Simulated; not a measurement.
**Charge state 0 of V_O in SnO2 (P4_2/mnm)**

Wanted: the geometry of V_O at charge 0 in SnO2 (P4_2/mnm), and the states that it brings. We take a cell of 72 host atoms with 1 O taken out.

Main program and level: unnamed code; plane-wave PAW DFT, r2SCAN; relaxation and single points of a defect supercell.

## 1. Starting point

The cell holds 71 atoms: 24 Sn and 47 O. Its edges and angles: a = 9.801 Å, b = 9.801 Å, c = 9.890 Å, α = 90.0°, β = 90.0°, γ = 90.0°. It derives from SnO2 (space group P4_2/mnm). Nearest the centre at fractional (0.403, 0.597, 0.500): Sn25 at 2.12 Å, Sn61 at 2.13 Å, Sn67 at 2.13 Å, O44 at 2.69 Å, O70 at 3.00 Å, O64 at 3.00 Å, O18 at 3.00 Å, O12 at 3.00 Å.

Coordinates:

```xyz
71
Lattice="9.8010 0.0000 0.0000 0.0000 9.8010 0.0000 0.0000 0.0000 9.8901" Properties=species:S:1:pos:R:3 pbc="T T T"
Sn    2.4502    2.4502    1.6484
Sn    0.0000    0.0000    0.0000
O     0.9510    3.9495    1.6484
O     3.9495    0.9510    1.6484
O     1.4993    1.4993    0.0000
O     3.4012    3.4012    0.0000
Sn    2.4502    2.4502    4.9451
Sn    0.0000    0.0000    3.2967
O     0.9510    3.9495    4.9451
O     3.9495    0.9510    4.9451
O     1.4993    1.4993    3.2967
O     3.4012    3.4012    3.2967
Sn    2.4502    2.4502    8.2418
Sn    0.0000    0.0000    6.5934
O     0.9510    3.9495    8.2418
O     3.9495    0.9510    8.2418
O     1.4993    1.4993    6.5934
O     3.4012    3.4012    6.5934
Sn    2.4502    7.3507    1.6484
Sn    0.0000    4.9005    0.0000
O     0.9510    8.8500    1.6484
O     3.9495    5.8515    1.6484
O     1.4993    6.3998    0.0000
O     3.4012    8.3017    0.0000
Sn    2.4502    7.3507    4.9451
Sn    0.0000    4.9005    3.2967
O     0.9510    8.8500    4.9451
O     1.4993    6.3998    3.2967
O     3.4012    8.3017    3.2967
Sn    2.4502    7.3507    8.2418
Sn    0.0000    4.9005    6.5934
O     0.9510    8.8500    8.2418
O     3.9495    5.8515    8.2418
O     1.4993    6.3998    6.5934
O     3.4012    8.3017    6.5934
Sn    7.3507    2.4502    1.6484
Sn    4.9005    0.0000    0.0000
O     5.8515    3.9495    1.6484
O     8.8500    0.9510    1.6484
O     6.3998    1.4993    0.0000
O     8.3017    3.4012    0.0000
Sn    7.3507    2.4502    4.9451
Sn    4.9005    0.0000    3.2967
O     5.8515    3.9495    4.9451
O     8.8500    0.9510    4.9451
O     6.3998    1.4993    3.2967
O     8.3017    3.4012    3.2967
Sn    7.3507    2.4502    8.2418
Sn    4.9005    0.0000    6.5934
O     5.8515    3.9495    8.2418
O     8.8500    0.9510    8.2418
O     6.3998    1.4993    6.5934
O     8.3017    3.4012    6.5934
Sn    7.3507    7.3507    1.6484
Sn    4.9005    4.9005    0.0000
O     5.8515    8.8500    1.6484
O     8.8500    5.8515    1.6484
O     6.3998    6.3998    0.0000
O     8.3017    8.3017    0.0000
Sn    7.3507    7.3507    4.9451
Sn    4.9005    4.9005    3.2967
O     5.8515    8.8500    4.9451
O     8.8500    5.8515    4.9451
O     6.3998    6.3998    3.2967
O     8.3017    8.3017    3.2967
Sn    7.3507    7.3507    8.2418
Sn    4.9005    4.9005    6.5934
O     5.8515    8.8500    8.2418
O     8.8500    5.8515    8.2418
O     6.3998    6.3998    6.5934
O     8.3017    8.3017    6.5934
```

The host's dielectric constants go in as inputs: (4.60, 4.60, 4.91) for the electrons alone, (13.48, 13.48, 10.42) with the ions, from a response run on this crystal (DFPT, PBEsol) at that run's own cell.

The relaxed host is scaled by +3.0 % along all axes; the dielectric constants are those of the unstrained host.

The cell's shortest repeat is 9.8 Å.

## 2. Relaxation, r2SCAN

Each atom starts 0.05 Å or so off its site in a random direction: a symmetric start keeps its symmetry, and would miss off-centre moves and Jahn–Teller distortions. Forces are taken at one point at (¼, ¼, ¼).

File q0.relax/input.yaml:

```yaml
crystal:
  lattice:
    - [4.90048408, 0.0, 0.0]
    - [0.0, 4.90048408, 0.0]
    - [0.0, 0.0, 3.29670191]
  atoms:
    - { symbol: Sn, position: [0.5, 0.5, 0.5] }
    - { symbol: Sn, position: [0.0, 0.0, 0.0] }
    - { symbol: O, position: [0.19405723, 0.80594277, 0.5] }
    - { symbol: O, position: [0.80594277, 0.19405723, 0.5] }
    - { symbol: O, position: [0.30594277, 0.30594277, 0.0] }
    - { symbol: O, position: [0.69405723, 0.69405723, 0.0] }
  supercell: [2, 2, 3]
  defects: [{ vacancy: 27 }]
basis:
  ecutwfc: 500
  xc_grid: 2
hamiltonian:
  xc: r2scan
  pseudopotentials: { kind: paw, paw: { folder: soft_1 } }
kpoints:
  mp_grid: { grid: [1, 1, 1], shift: [0.25, 0.25, 0.25] }
scf:
  occupations: { method: fixed }
  max_iter: 100
output:
  forces: true
  charged_corrections: { epsilon: [4.6, 4.6, 4.91], static_epsilon: [13.48, 13.48, 10.42] }
relax:
  f_tol: 0.02
  max_steps: 80
  random_displacement: { amplitude: 0.05, seed: 5726 }
checkpoint:
  write: "../q0.relax.run"
  compress: false
  write_wavefunctions: true
  write_every: 100000
```

Started as:

```bash
$ dft run input.yaml --threads 4 --pin off --max-ram 15073MiB --backend cpu --events-out ev --progress --plain --runs-dir out
```

Numbers of over 12 decimals in the logs are rounded to 6 here.

The program printed:

```text
[... repeated set-up lines and file paths are left out, and long positions are rounded to six places ...]
Engine: dft, aarch64-unknown-linux-gnu
Pseudopotentials: kind: paw
Pseudopotential: Sn, paw, valence charge 14, recommended cutoff 500 eV (meta_gga), soft_1/Sn.paw
Pseudopotential: O, paw, valence charge 6, recommended cutoff 500 eV (meta_gga), soft_1/O.paw
Functional definition: r2SCAN
  parameter k0 = 0.174
  parameter k1 = 0.065
  parameter a1 = 4.9479
  exchange = r2scan_x(k0 = k0, k1 = k1, a1 = a1)
  correlation = r2scan_c
Crystal: 71 atoms, lattice volume = 950.033 Å³
Basis set: ecut = 500 eV, 24057 PW (Γ), exchange–correlation on 144×144×150 points (8 copies of the dense FFT grid, shifted against one another)
Bands: 380, of which v1, the nominal top of the filled ones, is band 309 counted from 1 (308 counted from 0)
Symmetry: 1 space group operations
k-points: 1
Non-local potential: Sn, projectors of the file, l = 0: 2, l = 1: 2, l = 2: 2, l = 3: 1
Non-local potential: O, projectors of the file, l = 0: 2, l = 1: 2, l = 2: 1
PAW form: soft (Blöchl's): semilocal exchange-correlation on the pseudo side does not see the compensation charge
PAW frozen core: Sn, regenerated for the run's functional (the file was generated under x = pbe(κ = 0.804, μ = 0.219515), c = pbe(β = 0.066725))
PAW frozen core: O, regenerated for the run's functional (the file was generated under x = pbe(κ = 0.804, μ = 0.219515), c = pbe(β = 0.066725))
PAW one-centre angular grid: Sn, 590 points (default); XC on 160 Gauss nodes
PAW one-centre angular grid: O, 302 points (default); XC on 160 Gauss nodes
Initial density: superposition of atomic densities (chi_scale 0.1, normalization cell, long waves kept (reshape's long-wave potential 0.26 eV rms))
Initial wavefunctions: pseudopotential atomic-orbital guess
Functional: x = r2scan, c = r2scan; τ floored in thin density (d = 2e-4 eV/Å³)
SCF iter   1: F=—  HF=-171656.224850 eV  |F-HF|=—  |Δ(HF+E_count)|=         —  Δρ=7.22e-2  dr2=3.85e1  dr2_τ=4.49e0  ethr=3.10e-3  ⟨swp⟩=4.0  Hψ=1204  notcnv=0  defer=69
preconditioner: auto → Resta (q_TF=auto, 2.540 Å⁻¹)  ε∞=3.2  [insulator: Δε(μ)=1.407 eV  Ē_g=20.133 eV  n_scr=250 (ndim 8)  ℏωp=29.9 eV  f_vac=0.001  ε∞_Penn≈3.2]
SCF iter   2: F=—  HF=-171653.514469 eV  |F-HF|=—  |Δ(HF+E_count)|=    2.71e0  Δρ=3.80e-2  dr2=7.09e0  dr2_τ=6.74e-1  ethr=3.10e-3  ⟨swp⟩=3.0  Hψ=604  notcnv=0  defer=64
SCF iter   3: F=—  HF=-171655.020158 eV  |F-HF|=—  |Δ(HF+E_count)|=    1.51e0  Δρ=1.19e-2  dr2=1.28e0  dr2_τ=1.04e-1  ethr=1.15e-3  ⟨swp⟩=3.0  Hψ=628  notcnv=0  defer=68
SCF iter   4: F=—  HF=-171655.074897 eV  |F-HF|=—  |Δ(HF+E_count)|=   5.47e-2  Δρ=2.68e-3  dr2=3.61e-2  dr2_τ=5.39e-3  ethr=2.07e-4  ⟨swp⟩=2.0  Hψ=558  notcnv=0  defer=69
SCF iter   5: F=—  HF=-171655.097032 eV  |F-HF|=—  |Δ(HF+E_count)|=   2.21e-2  Δρ=9.93e-4  dr2=6.61e-3  dr2_τ=8.44e-4  ethr=5.84e-6  ⟨swp⟩=2.0  Hψ=491  notcnv=0  defer=69
SCF iter   6: F=—  HF=-171655.098083 eV  |F-HF|=—  |Δ(HF+E_count)|=   1.05e-3  Δρ=4.51e-4  dr2=1.44e-3  dr2_τ=1.71e-4  ethr=1.07e-6  ⟨swp⟩=2.0  Hψ=504  notcnv=0  defer=69
SCF iter   7: F=—  HF=-171655.098230 eV  |F-HF|=—  |Δ(HF+E_count)|=   1.47e-4  Δρ=1.20e-4  dr2=1.05e-4  dr2_τ=6.66e-6  ethr=2.33e-7  ⟨swp⟩=2.0  Hψ=453  notcnv=0  defer=69
SCF iter   8: F=—  HF=-171655.098251 eV  |F-HF|=—  |Δ(HF+E_count)|=   2.10e-5  Δρ=4.53e-5  dr2=1.57e-5  dr2_τ=1.86e-6  ethr=1.70e-8  ⟨swp⟩=2.0  Hψ=505  notcnv=0  defer=69
SCF iter   9: F=-171655.098251 eV  HF=-171655.098251 eV  |F-HF|=2.28e-7  |Δ(HF+E_count)|=   5.36e-7  Δρ=8.09e-6  dr2=4.83e-7  dr2_τ=4.15e-8  ethr=1.62e-9  ⟨swp⟩=4.0  Hψ=1137  notcnv=0
SCF 1 converged in 9 iterations: F = -171655.098251 eV  dr2 = 4.83e-7
  greatest PAW one-centre occupation: 0.995 electrons in one spin orbital (limit 2), on the Sn atom at site 36 (counted from 0), in its partial waves of l = 2
relax step   1: F+E_penalty+E_count = -171655.09825102 eV  Δ(F+E_penalty+E_count) = +0.000e0 eV  max|allowed force component| = 1.683e0 eV/Å  Δτ_max = 0.0000 Å  (9 SCF iters, dr2 threshold 1.00e-5 eV, accepted)
[... the SCF cycles and remarks between the steps are left out from here to the last step ...]
relax step   2: F+E_penalty+E_count = -171656.15449099 eV  Δ(F+E_penalty+E_count) = -1.056e0 eV  max|allowed force component| = 7.772e-1 eV/Å  Δτ_max = 0.1111 Å  (7 SCF iters, dr2 threshold 1.00e-4 eV, accepted)
relax step   3: F+E_penalty+E_count = -171656.65999580 eV  Δ(F+E_penalty+E_count) = -5.055e-1 eV  max|allowed force component| = 1.499e-1 eV/Å  Δτ_max = 0.1464 Å  (7 SCF iters, dr2 threshold 3.77e-5 eV, accepted)
relax step   4: F+E_penalty+E_count = -171656.66636822 eV  Δ(F+E_penalty+E_count) = -6.372e-3 eV  max|allowed force component| = 6.786e-2 eV/Å  Δτ_max = 0.0308 Å  (7 SCF iters, dr2 threshold 1.40e-6 eV, accepted)
SCF iter   1: F=—  HF=-171656.664639 eV  |F-HF|=—  |Δ(HF+E_count)|=         —  Δρ=8.72e-4  dr2=3.13e-3  dr2_τ=3.88e-2  ethr=5.89e-6  ⟨swp⟩=6.0  Hψ=852  notcnv=0  defer=69
SCF iter   2: F=—  HF=-171656.667664 eV  |F-HF|=—  |Δ(HF+E_count)|=   3.03e-3  Δρ=4.16e-4  dr2=6.73e-4  dr2_τ=5.73e-5  ethr=5.06e-7  ⟨swp⟩=2.0  Hψ=723  notcnv=0  defer=69
SCF iter   3: F=—  HF=-171656.667793 eV  |F-HF|=—  |Δ(HF+E_count)|=   1.29e-4  Δρ=1.33e-4  dr2=1.02e-4  dr2_τ=1.29e-5  ethr=1.09e-7  ⟨swp⟩=2.0  Hψ=625  notcnv=0  defer=65
SCF iter   4: F=—  HF=-171656.667845 eV  |F-HF|=—  |Δ(HF+E_count)|=   5.22e-5  Δρ=6.16e-5  dr2=2.81e-5  dr2_τ=3.49e-6  ethr=1.65e-8  ⟨swp⟩=2.0  Hψ=625  notcnv=0  defer=64
SCF iter   5: F=—  HF=-171656.668187 eV  |F-HF|=—  |Δ(HF+E_count)|=   3.42e-4  Δρ=1.87e-5  dr2=2.67e-6  dr2_τ=2.70e-7  ethr=4.54e-9  ⟨swp⟩=2.0  Hψ=504  notcnv=0  defer=64
SCF iter   6: F=—  HF=-171656.668188 eV  |F-HF|=—  |Δ(HF+E_count)|=   8.31e-7  Δρ=6.51e-6  dr2=3.89e-7  dr2_τ=3.05e-8  ethr=4.32e-10  ⟨swp⟩=2.0  Hψ=625  notcnv=0  defer=64
SCF iter   7: F=—  HF=-171656.668188 eV  |F-HF|=—  |Δ(HF+E_count)|=   1.56e-7  Δρ=3.87e-6  dr2=1.34e-7  dr2_τ=1.14e-8  ethr=1.62e-11  ⟨swp⟩=5.0  Hψ=1255  notcnv=0
SCF iter   8: F=-171656.668188 eV  HF=-171656.668188 eV  |F-HF|=1.66e-9  |Δ(HF+E_count)|=   1.63e-8  Δρ=1.29e-6  dr2=1.85e-8  dr2_τ=1.14e-9  ethr=1.62e-11  ⟨swp⟩=4.0  Hψ=1144  notcnv=0
SCF 5 converged in 8 iterations: F = -171656.668188 eV  dr2 = 1.85e-8
relax step   5: F+E_penalty+E_count = -171656.66818844 eV  Δ(F+E_penalty+E_count) = -1.820e-3 eV  max|allowed force component| = 1.422e-2 eV/Å  Δτ_max = 0.0152 Å  (8 SCF iters, accepted)
NSCF: frozen V_eff on 1 k-points
the band table was solved once a step of the walk had ended and its energy, with any forces and stress, was formed, with the checks that follow a solve (1629 applications of the Hamiltonian). They found nothing against the state; [...]
iter 1 solved again at ethr=2.98e-12 eV; its pass at ethr=3.10e-3 eV (dr2=1.84e-8 eV) is discarded
SCF iter   1: F=—  HF=-171656.668188 eV  |F-HF|=—  |Δ(HF+E_count)|=         —  Δρ=1.29e-6  dr2=1.84e-8  dr2_τ=1.14e-9  ethr=2.98e-12  ⟨swp⟩=2.0  Hψ=1363  notcnv=0
SCF iter   2: F=-171656.668188 eV  HF=-171656.668188 eV  |F-HF|=1.86e-9  |Δ(HF+E_count)|=   2.36e-9  Δρ=6.47e-7  dr2=5.29e-9  dr2_τ=2.92e-10  ethr=2.98e-12  ⟨swp⟩=3.0  Hψ=1002  notcnv=0
SCF 6 converged in 2 iterations: F = -171656.668188 eV  dr2 = 5.29e-9
NSCF: frozen V_eff on 1 k-points
the band table was solved once a step of the walk had ended and its energy, with any forces and stress, was formed, with the checks that follow a solve (1193 applications of the Hamiltonian). They found nothing against the state; [...]
SCF converged after 2 iterations
Free energy (F): -171656.668188 eV
Harris-Foulkes:  -171656.668188 eV  (|F-HF|=1.86e-9)
Internal energy: -171656.668188 eV  (E = F + TS)
E sigma→0 (E₀):  -171656.668188 eV
Fermi energy:    9.001533 eV
--- Per-component energies (eV) ---
  E_band       = -2745.160772
  E_kinetic    = 11957.811448
  E_local      = -40782.777964  (includes V_loc(G=0)·N_el)
  E_nonlocal   = 5896.425054
  E_hartree    = 18388.346996
  E_xc         = -6051.436461
  E_vxc        = -6767.786303  (∫ρ·V_xc dr)
  E_paw        = -113318.389936  (= ΣΔE_a)
  E_vpaw       = -10254.648045  (= ΣTr[D̂ρ^β])
  E_aug_tail   = 0.015017  (compensation charges beyond the density's cutoff)
  E_vtau       = 429.104550  (kinetic-family band-sum trace: ∫τ·v_τ [+ j·A + Jᵃ·Aᵃ] dr)
  E_ewald      = -47762.808818
  E_core_change = 16.146476  (= ΣΔE_core)
  E_smearing   = -0.000000  (= −TS)
  E_closure    = 0.000000  (closes the sum)
  Σ components = -171656.668188   (vs F -171656.668188, Δ=0.00e0)
--- Forces (eV/Å), atoms counted from 1 ---
  atom   1  Sn     0.00024703     0.00119086    -0.00107673
  atom   2  Sn     0.00058788    -0.00003328    -0.00174720
  [... 15 atoms left out ...]
  atom  18  O      0.00173892     0.00159260     0.00033364
  [... 6 atoms left out ...]
  atom  25  Sn    -0.01024298     0.01043143    -0.00304610
  [... 2 atoms left out ...]
  atom  28  O      0.00014561    -0.00301128     0.00555542
  [... 5 atoms left out ...]
  atom  34  O     -0.00433906    -0.00186417    -0.01401693
  atom  35  O      0.00120936     0.00156983    -0.00483355
  [... 8 atoms left out ...]
  atom  44  O     -0.00675322     0.00571512    -0.00636389
  [... 16 atoms left out ...]
  atom  61  Sn    -0.00286266    -0.00800500     0.00231464
  [... 2 atoms left out ...]
  atom  64  O     -0.00348278     0.00254974    -0.00089913
  [... 2 atoms left out ...]
  atom  67  Sn    -0.00146006     0.00309292     0.00338950
  [... 2 atoms left out ...]
  atom  70  O     -0.00104608    -0.00122759    -0.00768084
  [... 1 atom left out ...]
  max |Σ_I F_I| component: 7.53e-4 eV/Å
--- Band table (eV) ---
  k-point 0: bands = ["-14.0244", "-13.9343", "-13.8930", "-13.8611", [... 372 left out ...] "18.5310", "18.5682", "18.6390", "18.6726"]
--- Relaxed structure (5 steps of the walk, 5 accepted, 0 SCFs on fresh bases) ---
  F+E_penalty+E_count = -171656.66818844 eV   max|allowed force component| = 1.422e-2 eV/Å
  atoms:
    - { symbol: Sn, position: [0.249449, 0.249548, 0.166694] }
    - { symbol: Sn, position: [0.002342, -0.002068, 0.000220] }
    [... 15 atoms left out ...]
    - { symbol: O, position: [0.345294, 0.346324, 0.666295] }
    [... 6 atoms left out ...]
    - { symbol: Sn, position: [0.235366, 0.764885, 0.500250] }
    [... 2 atoms left out ...]
    - { symbol: O, position: [0.156305, 0.653418, 0.335966] }
    [... 5 atoms left out ...]
    - { symbol: O, position: [0.156745, 0.652982, 0.664087] }
    - { symbol: O, position: [0.346868, 0.843956, 0.664465] }
    [... 8 atoms left out ...]
    - { symbol: O, position: [0.596337, 0.403961, 0.500282] }
    [... 16 atoms left out ...]
    - { symbol: Sn, position: [0.507152, 0.493100, 0.326613] }
    [... 2 atoms left out ...]
    - { symbol: O, position: [0.654081, 0.654913, 0.334147] }
    [... 2 atoms left out ...]
    - { symbol: Sn, position: [0.507301, 0.493096, 0.673818] }
    [... 2 atoms left out ...]
    - { symbol: O, position: [0.654631, 0.654896, 0.665833] }
    [... 1 atom left out ...]
```

It took 2.6 min on 4 threads of Arm Neoverse V2, shared host; peak memory 2.9 GiB.

Step by step:

| step | energy less that of the first step (eV) | largest force component (eV/Å) |
| --- | --- | --- |
| 1 | 0.0000 | 1.6834 |
| 2 | -1.0562 | 0.7772 |
| 3 | -1.5617 | 0.1499 |
| 4 | -1.5681 | 0.0679 |
| 5 | -1.5699 | 0.0142 |

The atoms that moved most (Å, from the sites as typed, ahead of the random displacement, the mean shift of all atoms taken out):

| atom | dx | dy | dz | length |
| --- | --- | --- | --- | --- |
| Sn25 | -0.145 | 0.145 | 0.000 | 0.205 |
| Sn67 | 0.070 | -0.069 | 0.069 | 0.120 |
| Sn61 | 0.069 | -0.069 | -0.069 | 0.119 |
| O27 | -0.073 | 0.071 | 0.001 | 0.102 |
| Sn14 | -0.035 | 0.036 | 0.021 | 0.054 |
| Sn8 | -0.036 | 0.034 | -0.021 | 0.054 |
| O34 | 0.035 | -0.001 | -0.028 | 0.045 |
| O29 | 0.000 | -0.034 | 0.028 | 0.044 |

The largest force component ends at 0.0142 eV/Å, within the tolerance of 0.02 eV/Å. The energy fell by 1.57 eV, counted from the randomly displaced start.

The atoms nearest to the centre after the run:

| atom | distance (Å) |
| --- | --- |
| Sn61 | 2.241 |
| Sn67 | 2.245 |
| Sn25 | 2.325 |
| O44 | 2.678 |
| O34 | 2.959 |
| O29 | 2.960 |
| O28 | 2.963 |
| O35 | 2.967 |
| O18 | 3.010 |
| O12 | 3.011 |
| O64 | 3.012 |
| O70 | 3.016 |

(Continued in part 2 of 2.)

[Logs are printed without paths, hosts, clocks, repeated set-up lines and the standing remarks that a program may print on its own settings, such as how far it seeks lower states.]

[Hosts, paths, dates, database ids (printed as entryN), source tags and the programs' standing remarks are cut or masked in the printed files.]

[A defect's name tells the site on which it was built; relaxed atoms can leave that site.]

[For some hosts the program warned that the k-mesh of the response run may be too coarse for force constants and the static dielectric constant; such warnings are not shown here.]
